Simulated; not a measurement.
# V_B in BP (F-43m), charge 0

Wanted: the geometry of V_B at charge 0 in BP (F-43m), and the states that it brings. We take a cell of 64 host atoms with 1 B taken out.

Method: plane-wave PAW DFT, r2SCAN; relaxation and single points of a defect supercell.

This is a report of a sequence of runs, with most program output left out.

## 1. Starting point

The cell holds 63 atoms: 31 B and 32 P. Its edges and angles: a = 9.073 Å, b = 9.073 Å, c = 9.073 Å, α = 90.0°, β = 90.0°, γ = 90.0°. It derives from BP (space group F-43m). Nearest the centre at fractional (0.500, 0.500, 0.500): P8 at 1.96 Å, P31 at 1.96 Å, P53 at 1.96 Å, P46 at 1.96 Å, B27 at 3.21 Å, B28 at 3.21 Å, B19 at 3.21 Å, B12 at 3.21 Å.

The host's dielectric constants go in as inputs: 9.31 for the electrons alone, 9.42 with the ions, computed on the host (DFPT, PBEsol, on the r2SCAN cell), and a cell off the functional's own equilibrium shifts the ionic part.

The cell's shortest repeat is 9.1 Å.

The total moment is held at 3 μB.

## 2. Geometry, r2SCAN

Each atom starts 0.05 Å or so off its site in a random direction: a symmetric start keeps its symmetry, and would miss off-centre moves and Jahn–Teller distortions. Forces are taken at the zone centre alone. The moment is locked at 3 μB to get this spin state; other moments, where tried, are runs of their own.

Contents of q0_M3.relax_smeared/input.yaml:

```yaml
crystal:
  lattice:
    - [9.07308355, 0.0, 0.0]
    - [0.0, 0.0, -9.07308355]
    - [0.0, 9.07308355, 0.0]
  atoms:
    - { symbol: B, position: [0.0, 0.0, 0.0] }
    - { symbol: B, position: [0.0, 0.25, 0.25] }
    - { symbol: B, position: [0.25, 0.0, 0.25] }
    - { symbol: B, position: [0.25, 0.25, 0.0] }
    - { symbol: P, position: [0.125, 0.125, 0.375] }
    - { symbol: P, position: [0.125, 0.375, 0.125] }
    - { symbol: P, position: [0.375, 0.125, 0.125] }
    - { symbol: P, position: [0.375, 0.375, 0.375] }
    - { symbol: B, position: [0.0, 0.0, 0.5] }
    - { symbol: B, position: [0.0, 0.25, 0.75] }
    - { symbol: B, position: [0.25, 0.0, 0.75] }
    - { symbol: B, position: [0.25, 0.25, 0.5] }
    - { symbol: P, position: [0.125, 0.125, 0.875] }
    - { symbol: P, position: [0.125, 0.375, 0.625] }
    - { symbol: P, position: [0.375, 0.125, 0.625] }
    - { symbol: P, position: [0.375, 0.375, 0.875] }
    - { symbol: B, position: [0.0, 0.5, 0.0] }
    - { symbol: B, position: [0.0, 0.75, 0.25] }
    - { symbol: B, position: [0.25, 0.5, 0.25] }
    - { symbol: B, position: [0.25, 0.75, 0.0] }
    - { symbol: P, position: [0.125, 0.625, 0.375] }
    - { symbol: P, position: [0.125, 0.875, 0.125] }
    - { symbol: P, position: [0.375, 0.625, 0.125] }
    - { symbol: P, position: [0.375, 0.875, 0.375] }
    - { symbol: B, position: [0.0, 0.5, 0.5] }
    - { symbol: B, position: [0.0, 0.75, 0.75] }
    - { symbol: B, position: [0.25, 0.5, 0.75] }
    - { symbol: B, position: [0.25, 0.75, 0.5] }
    - { symbol: P, position: [0.125, 0.625, 0.875] }
    - { symbol: P, position: [0.125, 0.875, 0.625] }
    - { symbol: P, position: [0.375, 0.625, 0.625] }
    - { symbol: P, position: [0.375, 0.875, 0.875] }
    - { symbol: B, position: [0.5, 0.0, 0.0] }
    - { symbol: B, position: [0.5, 0.25, 0.25] }
    - { symbol: B, position: [0.75, 0.0, 0.25] }
    - { symbol: B, position: [0.75, 0.25, 0.0] }
    - { symbol: P, position: [0.625, 0.125, 0.375] }
    - { symbol: P, position: [0.625, 0.375, 0.125] }
    - { symbol: P, position: [0.875, 0.125, 0.125] }
    - { symbol: P, position: [0.875, 0.375, 0.375] }
    - { symbol: B, position: [0.5, 0.0, 0.5] }
    - { symbol: B, position: [0.5, 0.25, 0.75] }
    - { symbol: B, position: [0.75, 0.0, 0.75] }
    - { symbol: B, position: [0.75, 0.25, 0.5] }
    - { symbol: P, position: [0.625, 0.125, 0.875] }
    - { symbol: P, position: [0.625, 0.375, 0.625] }
    - { symbol: P, position: [0.875, 0.125, 0.625] }
    - { symbol: P, position: [0.875, 0.375, 0.875] }
    - { symbol: B, position: [0.5, 0.5, 0.0] }
    - { symbol: B, position: [0.5, 0.75, 0.25] }
    - { symbol: B, position: [0.75, 0.5, 0.25] }
    - { symbol: B, position: [0.75, 0.75, 0.0] }
    - { symbol: P, position: [0.625, 0.625, 0.375] }
    - { symbol: P, position: [0.625, 0.875, 0.125] }
    - { symbol: P, position: [0.875, 0.625, 0.125] }
    - { symbol: P, position: [0.875, 0.875, 0.375] }
    - { symbol: B, position: [0.5, 0.75, 0.75] }
    - { symbol: B, position: [0.75, 0.5, 0.75] }
    - { symbol: B, position: [0.75, 0.75, 0.5] }
    - { symbol: P, position: [0.625, 0.625, 0.875] }
    - { symbol: P, position: [0.625, 0.875, 0.625] }
    - { symbol: P, position: [0.875, 0.625, 0.625] }
    - { symbol: P, position: [0.875, 0.875, 0.875] }
  host:
    repeats: [2, 2, 2]
    atoms:
      - { symbol: B, position: [0.0, 0.0, 0.0] }
      - { symbol: B, position: [0.0, 0.5, 0.5] }
      # ... 6 more atoms of the perfect host
basis:
  ecutwfc: 500
  xc_grid: 2
hamiltonian:
  xc: r2scan
kpoints:
  mp_grid: { grid: [1, 1, 1] }
magnetization:
  spin_polarized: true
  initial_magnetization: 3
  spin_locking: { lock_magnetization: hard }
scf:
  occupations: { method: fermi_dirac, width: 0.01 }
  max_iter: 60
output:
  forces: true
  charged_corrections:
    epsilon: 9.31
    static_epsilon: 9.42
    defect_position: [0.5, 0.5, 0.5]
relax:
  f_tol: 0.01
  max_steps: 80
  random_displacement: { amplitude: 0.05, seed: 137 }
checkpoint:
  write: "../q0_M3.relax_smeared.run"
  compress: false
  write_wavefunctions: true
  write_every: 100000
```

Run with:

```
$ dft run input.yaml --threads 4 --pin off --max-ram 9420MiB --backend cpu --events-out ev --progress --plain --runs-dir out
```

Elapsed: 82 s, on 4 threads of Arm Neoverse V1, shared host; peak memory 1.6 GiB; 5.4 min of CPU time.

Step by step:

```tsv
step	energy less that of the first step (eV)	largest force component (eV/Å)
1	0.0000	1.6904
2	-1.2614	0.9204
3	-1.6510	0.0216
4	-1.6510	0.0216
5	-1.6513	0.0011
```

The atoms that moved most (Å, from the sites as typed, ahead of the random displacement, the mean shift of all atoms taken out):

```tsv
atom	dx	dy	dz	length
P8	-0.042	-0.042	0.042	0.072
P46	0.042	0.042	0.042	0.072
P31	-0.041	0.042	-0.041	0.072
P53	0.041	-0.041	-0.041	0.072
P54	0.002	-0.004	-0.004	0.006
P7	-0.002	-0.004	0.004	0.006
P55	0.004	-0.004	-0.002	0.006
P5	-0.004	-0.002	0.004	0.006
```

The largest force component ends at 0.0011 eV/Å, within the tolerance of 0.01 eV/Å. The energy fell by 1.65 eV, counted from the randomly displaced start.

The atoms nearest to the centre after the run:

```tsv
atom	distance (Å)
P53	2.035
P46	2.035
P8	2.037
P31	2.038
B51	3.209
B44	3.209
B59	3.209
B58	3.210
B34	3.210
B42	3.211
B50	3.211
B57	3.211
B19	3.212
B12	3.212
B28	3.212
B27	3.212
```

## 3. Levels and charges at this geometry

Defect states can disperse in a cell of this size, so the energy is taken again at a 2×2×2 shifted mesh, on the relaxed structure. This run also reports how far each state near the gap is spread, and the spin density at the nuclei.

The sampling is now a 2×2×2 shifted mesh.

Contents of q0_M3.point/input.yaml:

```yaml
crystal:
  checkpoint: "../q0_M3.relax_smeared.run"
  host: checkpoint
basis:
  ecutwfc: 500
  xc_grid: 2
hamiltonian:
  xc: r2scan
kpoints:
  mp_grid: { grid: [2, 2, 2], shift: [0.5, 0.5, 0.5] }
magnetization:
  spin_polarized: true
  initial_magnetization: 3
  spin_locking: { lock_magnetization: hard }
scf:
  occupations: { method: fermi_dirac, width: 0.01 }
  max_iter: 60
output:
  forces: true
  eigenvalues: true
  charged_corrections:
    epsilon: 9.31
    static_epsilon: 9.42
    defect_position: [0.5, 0.5, 0.5]
  eigenstates: { localisation: true }
  populations: true
  efg: {}
  band_densities: [{ bands: [v1, v1] }, { bands: [c1, c1] }]
  write_density: true
  write_potential: true
  volumetric_format: npy
  elf: true
checkpoint:
  read: "../q0_M3.relax_smeared.run"
  write: "../q0_M3.point.run"
  compress: false
  write_wavefunctions: false
  write_every: 100000
```

The job ended after 3.1 min (4 threads; peak memory 4.1 GiB).

Under r2SCAN at a 2×2×2 shifted mesh the largest force component on this structure is 0.15 eV/Å, so it isn't at rest in these settings.

States next to the filling edge at the first k-point, on the run's own zero (eigenstates.tsv). The participation number counts the atoms that a state is spread over, of 63; bands count from 0.

```tsv
spin	band	energy (eV)	occupation	participation	largest share on	share
down	119	7.695	1.00	45.0	B1	0.06
down	120	7.695	1.00	45.0	B1	0.06
down	121	7.768	1.00	27.3	P31	0.09
down	122	7.873	1.00	54.8	B9	0.02
down	123	8.425	1.00	54.9	B41	0.03
down	124	8.425	1.00	54.9	B49	0.03
down	125	9.447	0.00	5.9	P8	0.39
down	126	10.070	0.00	8.4	P53	0.29
down	127	10.070	0.00	8.4	P46	0.29
down	128	11.068	0.00	60.2	B4	0.02
down	129	11.068	0.00	60.2	B3	0.02
up	122	7.838	1.00	55.0	B9	0.02
up	123	8.274	1.00	46.1	P46	0.07
up	124	8.274	1.00	46.1	P53	0.06
up	125	8.442	1.00	6.4	P8	0.37
up	126	9.169	1.00	14.0	P53	0.19
up	127	9.169	1.00	14.0	P46	0.22
up	128	11.027	0.00	60.6	B4	0.02
up	129	11.027	0.00	60.6	B3	0.02
up	130	11.116	0.00	59.4	P63	0.03
up	131	11.558	0.00	61.5	P8	0.02
up	132	11.575	0.00	61.5	P63	0.02
```

Under r2SCAN at the first k-point of a 2×2×2 shifted mesh, the highest filled state is spin up, spread over 14 of 63 atoms, and the lowest empty one, 0.28 eV above it, is spin down, spread over 6 of 63 atoms.

Valence electrons by atom (Löwdin), nearest atoms first, with the excess over far atoms of the same element, which can also hold differences between inequivalent host sites (the log counts sites from 0):

```tsv
atom	distance from the centre (Å)	electrons	excess
P53	2.03	4.465	0.226
P46	2.04	4.465	0.226
P8	2.04	4.465	0.226
P31	2.04	4.465	0.226
B51	3.21	3.684	-0.007
B44	3.21	3.684	-0.007
B59	3.21	3.684	-0.007
B58	3.21	3.684	-0.007
```

The largest moments in the atoms' spheres: P46 0.19, P8 0.19, P31 0.19, P53 0.19, B33 0.03, B9 0.03 μB.

Isotropic hyperfine couplings from the contact spin densities (Fermi contact term with core polarisation, no dipolar part), the largest:

```tsv
atom	isotope	distance from the centre (Å)	contact spin density (e/Å³)	A (MHz)
P53	31P	2.03	2.90	259.7
P31	31P	2.04	2.90	259.6
P46	31P	2.04	2.90	259.6
P8	31P	2.04	2.90	259.6
P6	31P	4.95	0.340	30.4
P47	31P	4.95	0.340	30.4
P45	31P	4.95	0.340	30.4
P7	31P	4.95	0.340	30.4
P48	31P	4.95	0.340	30.4
P5	31P	4.95	0.340	30.4
```

Spin density in the ac plane at fractional y = 0.500, through the centre, with atoms of B within 0.45 Å of it.

Ten even steps from '_' (-0.006 e/Å³) to '@' (0.052 e/Å³), each cell a mean:
```
----::..............____________..............::--
--::..................______....................::
......::::::............____............::::......
......::----..........................::----::....
......::----..........................--==--::....
........::::......____......____........::::......
............::::____............__..::............
..............____::====----==--..__..............
__..........____::**%%**==++##%%==..__............
____........__..==%%@@**==++%%@@##::____........__
______........::==##**==..::++##**--..........____
________......::--====..____::====::......________
________......::==++++::__..--++++--........______
____........__..==%%%%++--==##@@**--..__........__
__..........__..--%%@@##==++%%@@**::____........__
..............__..==**++====**++::____............
............::..__..::::::::::..____::............
..............::..____........____..::............
......::----........____....__........::--::::....
......------..........................::==--::....
......::--::............__............::----::....
::....................______....................::
----................__________................::--
::--::............______________..............----
```
Columns run along a (9.1 Å), rows up along c (9.1 Å). Atoms in or near the plane, at fractional coordinates: B at (0.00, 0.00), B at (0.25, 0.25), B at (0.00, 0.50), B at (0.25, 0.75), B at (0.50, 0.00), B at (0.75, 0.25), B at (0.75, 0.75).

Valence density in the ac plane at fractional y = 0.500, through the centre, with atoms of B within 0.45 Å of it. It is the smooth field of the valence electrons, not physical close to the nuclei.

Ten even steps from '_' (0.05 e/Å³) to '@' (0.67 e/Å³), each cell a mean:
```
%%@@**--..______..--**@@%%@@%%++::________::==%%@@
%%##**--::..__..::--++##%%%%##==::........::==##%%
========----::----==============------------======
..::--==++******++==--::....::--++********++--::..
____::==##@@@@@@##==::______..::++%%@@@@%%++--..__
____..==##@@++@@%%==..________::++@@****@@++::____
____..==##@@##@@##==..______..::++@@%%%%@@++::..__
__..::==**%%%%%%**==::..____..--++##%%%%##++--....
::----============--::..__..::--==============----
****++==::::....::::::..__....::::::....::--==++**
@@@@**--..______......______......______..::==%%@@
++@@##--..________________________________::==%%%%
%%@@**--..________....________....________::==%%@@
%%##**--::..__....::....____..::::........::==##%%
========----::------::..__..::------::::----======
..::--==++******++==::..____..--==++******++--::..
____::==##@@@@@@##==::______..::++%%@@@@%%++--..__
____..==##@@++@@##==..________::++@@****@@**::____
____..==##@@##@@##==..______..::++@@%%%%@@++::..__
__..::==**%%%%%%**==::..__....--++##%%%%##++--....
::----==============----::----================----
****++==::::..::::--++******++==--::....::--==++**
@@@@**--..______..--**@@@@@@%%++::..____..::==%%@@
++@@##--..______..--**@@++##@@++::________::==%%%%
```
Columns run along a (9.1 Å), rows up along c (9.1 Å). Atoms in or near the plane, at fractional coordinates: B at (0.00, 0.00), B at (0.25, 0.25), B at (0.00, 0.50), B at (0.25, 0.75), B at (0.50, 0.00), B at (0.75, 0.25), B at (0.75, 0.75).

Electrostatic potential energy in the ac plane at fractional y = 0.500, through the centre, with atoms of B within 0.45 Å of it. With pseudopotentials it is smooth inside the atoms' cores, unlike the true potential.

Values in eV, 13 rows by 16 columns, each cell a mean:
```
-24   3   9  11  11  10   7 -15 -24   3   9  11  11  10   7 -15
  9   8   8   8   8   8   7   8   9   8   7   8   8   8   7   8
 11  10   7 -17 -25   2   9  11  11  10   7 -17 -26   2   9  11
 11  10   6 -25 -35   0  10  12  12  11   6 -24 -35  -1  10  11
 10   8   7   7   6   8   9  11  12  10   8   7   6   7   8   9
-13   5   9  10  11  11  11  12  12  12  10  11  11   9   7  -7
-41  -2  10  11  12  12  12  12  12  12  12  12  11  11   6 -30
 -1   6   8  10  11  10  10  12  12  11  10  11  10   9   7   2
 10   9   7   1  -2   7   9  11  12  10   8   1  -2   6   8  10
 11  11   6 -31 -42  -2  10  11  12  11   6 -31 -42  -3  10  11
 11   9   7  -6 -12   5   9  10  11   9   7  -6 -12   5   9  10
  5   7   8  10  10   8   7   6   5   7   8   9  10   8   7   6
-36   0  10  11  11  10   6 -25 -36   0  10  11  11  10   6 -25
```
Columns run along a (9.1 Å; values clipped at the 3rd and 97th percentile), rows up along c (9.1 Å). Atoms in or near the plane, at fractional coordinates: B at (0.00, 0.00), B at (0.25, 0.25), B at (0.00, 0.50), B at (0.25, 0.75), B at (0.50, 0.00), B at (0.75, 0.25), B at (0.75, 0.75).

## 4. One more run at this charge

The first relaxation is repeated from another random start, with a change in its input.

Contents of q0_M3.try0/input.yaml:

```yaml
crystal:
  lattice:
    - [9.07308355, 0.0, 0.0]
    - [0.0, 0.0, -9.07308355]
    - [0.0, 9.07308355, 0.0]
  atoms:
    - { symbol: B, position: [0.0, 0.0, 0.0] }
    - { symbol: B, position: [0.0, 0.25, 0.25] }
[... 5 atom lines left out ...]
    - { symbol: P, position: [0.375, 0.375, 0.375] }
[... 3 atom lines left out ...]
    - { symbol: B, position: [0.25, 0.25, 0.5] }
[... 6 atom lines left out ...]
    - { symbol: B, position: [0.25, 0.5, 0.25] }
[... 7 atom lines left out ...]
    - { symbol: B, position: [0.25, 0.5, 0.75] }
    - { symbol: B, position: [0.25, 0.75, 0.5] }
[... 2 atom lines left out ...]
    - { symbol: P, position: [0.375, 0.625, 0.625] }
[... 12 atom lines left out ...]
    - { symbol: B, position: [0.75, 0.25, 0.5] }
[... 1 atom line left out ...]
    - { symbol: P, position: [0.625, 0.375, 0.625] }
[... 3 atom lines left out ...]
    - { symbol: B, position: [0.5, 0.75, 0.25] }
    - { symbol: B, position: [0.75, 0.5, 0.25] }
[... 1 atom line left out ...]
    - { symbol: P, position: [0.625, 0.625, 0.375] }
[... 3 atom lines left out ...]
    - { symbol: B, position: [0.5, 0.75, 0.75] }
[... 5 atom lines left out ...]
    - { symbol: P, position: [0.875, 0.875, 0.875] }
  host:
    repeats: [2, 2, 2]
    atoms:
      - { symbol: B, position: [0.0, 0.0, 0.0] }
      - { symbol: B, position: [0.0, 0.5, 0.5] }
      # ... 6 more atoms of the perfect host
basis:
  ecutwfc: 500
  xc_grid: 2
hamiltonian:
  xc: r2scan
kpoints:
  mp_grid: { grid: [1, 1, 1] }
magnetization:
  spin_polarized: true
  initial_magnetization: 3
  spin_locking: { lock_magnetization: hard }
scf:
  occupations: { method: fermi_dirac, width: 0.01 }
  max_iter: 60
output:
  forces: true
  charged_corrections:
    epsilon: 9.31
    static_epsilon: 9.42
    defect_position: [0.5, 0.5, 0.5]
relax:
  f_tol: 0.01
  max_steps: 40
  random_displacement: { amplitude: 0.15, seed: 237 }
```

Wall time 83 s (4 threads); peak memory 1.6 GiB.

The change under test: another random start. Keys that steer the run, such as step limits, occupations and the start, can differ too, as the input shows.

Relaxation path:

```tsv
step	energy less that of the first step (eV)	largest force component (eV/Å)
1	0.0000	5.3697
2	-11.2353	2.8048
3	-14.4264	0.0732
4	-14.4291	0.0066
5	-14.4291	0.0066
```

The atoms that moved most (Å, from the sites as typed, ahead of the random displacement, the mean shift of all atoms taken out):

```tsv
atom	dx	dy	dz	length
P31	-0.042	0.042	-0.042	0.073
P8	-0.042	-0.042	0.042	0.073
P46	0.042	0.042	0.042	0.073
P53	0.042	-0.042	-0.042	0.072
P30	-0.004	0.002	-0.004	0.006
P56	0.004	-0.002	-0.004	0.006
P29	-0.004	0.004	-0.002	0.006
P7	-0.002	-0.004	0.004	0.006
```

With the change (another random start) the relaxation ends 0.000 eV below the first, level with it.

From the caveats of place-levels on the r2SCAN run of this state at a 2×2×2 shifted mesh, each cut to its opening words:

- charge 0 (3 μB): flagged: stability check not made

The relaxation ends 229 meV an atom lower than the displaced start, with a largest force component of 0.0066 eV/Å.

## 5. Summary of results

```
charge                                                                 : 0
total moment                                                           : 3.00 μB, locked in the input
energy gained in the first finished relaxation of this state as set up : 1.65 eV, from the randomly displaced start
largest displacement from the ideal sites                              : 0.07 Å
atoms nearest to the centre                                            : P 2.03, P 2.04, P 2.04, P 2.04, B 3.21, B 3.21, B 3.21, B 3.21, B 3.21, B 3.21, B 3.21, B 3.21, B 3.21, B 3.21 Å
highest filled state at the first k-point                              : spin up, spread over 14 of 63 atoms
lowest empty state at the first k-point                                : 0.28 eV above it, spin down, spread over 6 of 63 atoms
```

**Reading.** At charge 0 the cell relaxes by 1.65 eV from its start (a figure that depends in part on that start) in its first finished relaxation; after the last one (r2SCAN) atoms stand up to 0.07 Å from the ideal sites; at the first k-point the highest filled state is spread over 14 of 63 atoms and the lowest empty one lies 0.28 eV above it. place-levels (r2SCAN) holds charge 0 at 3 μB. The energy fell by 1.651 eV from the randomly displaced start; against the sites as typed, P8 ends farthest off, by 0.07 Å, once the mean shift is taken out. With the change (another random start) the relaxation ends 0.000 eV below the first, level with it. Limits: r2SCAN makes the gap too small and tends to spread out bound carriers; force components of up to 0.15 eV/Å remain in a run at the final settings.

[Logs are printed without paths, hosts, clocks, repeated set-up lines and the standing remarks that a program may print on its own settings, such as how far it seeks lower states.]

[Hosts, paths, dates, database ids (printed as entryN), source tags and the programs' standing remarks are cut or masked in the printed files.]

[A defect's name tells the site on which it was built; relaxed atoms can leave that site.]

[For some hosts the program warned that the k-mesh of the response run may be too coarse for force constants and the static dielectric constant; such warnings are not shown here.]
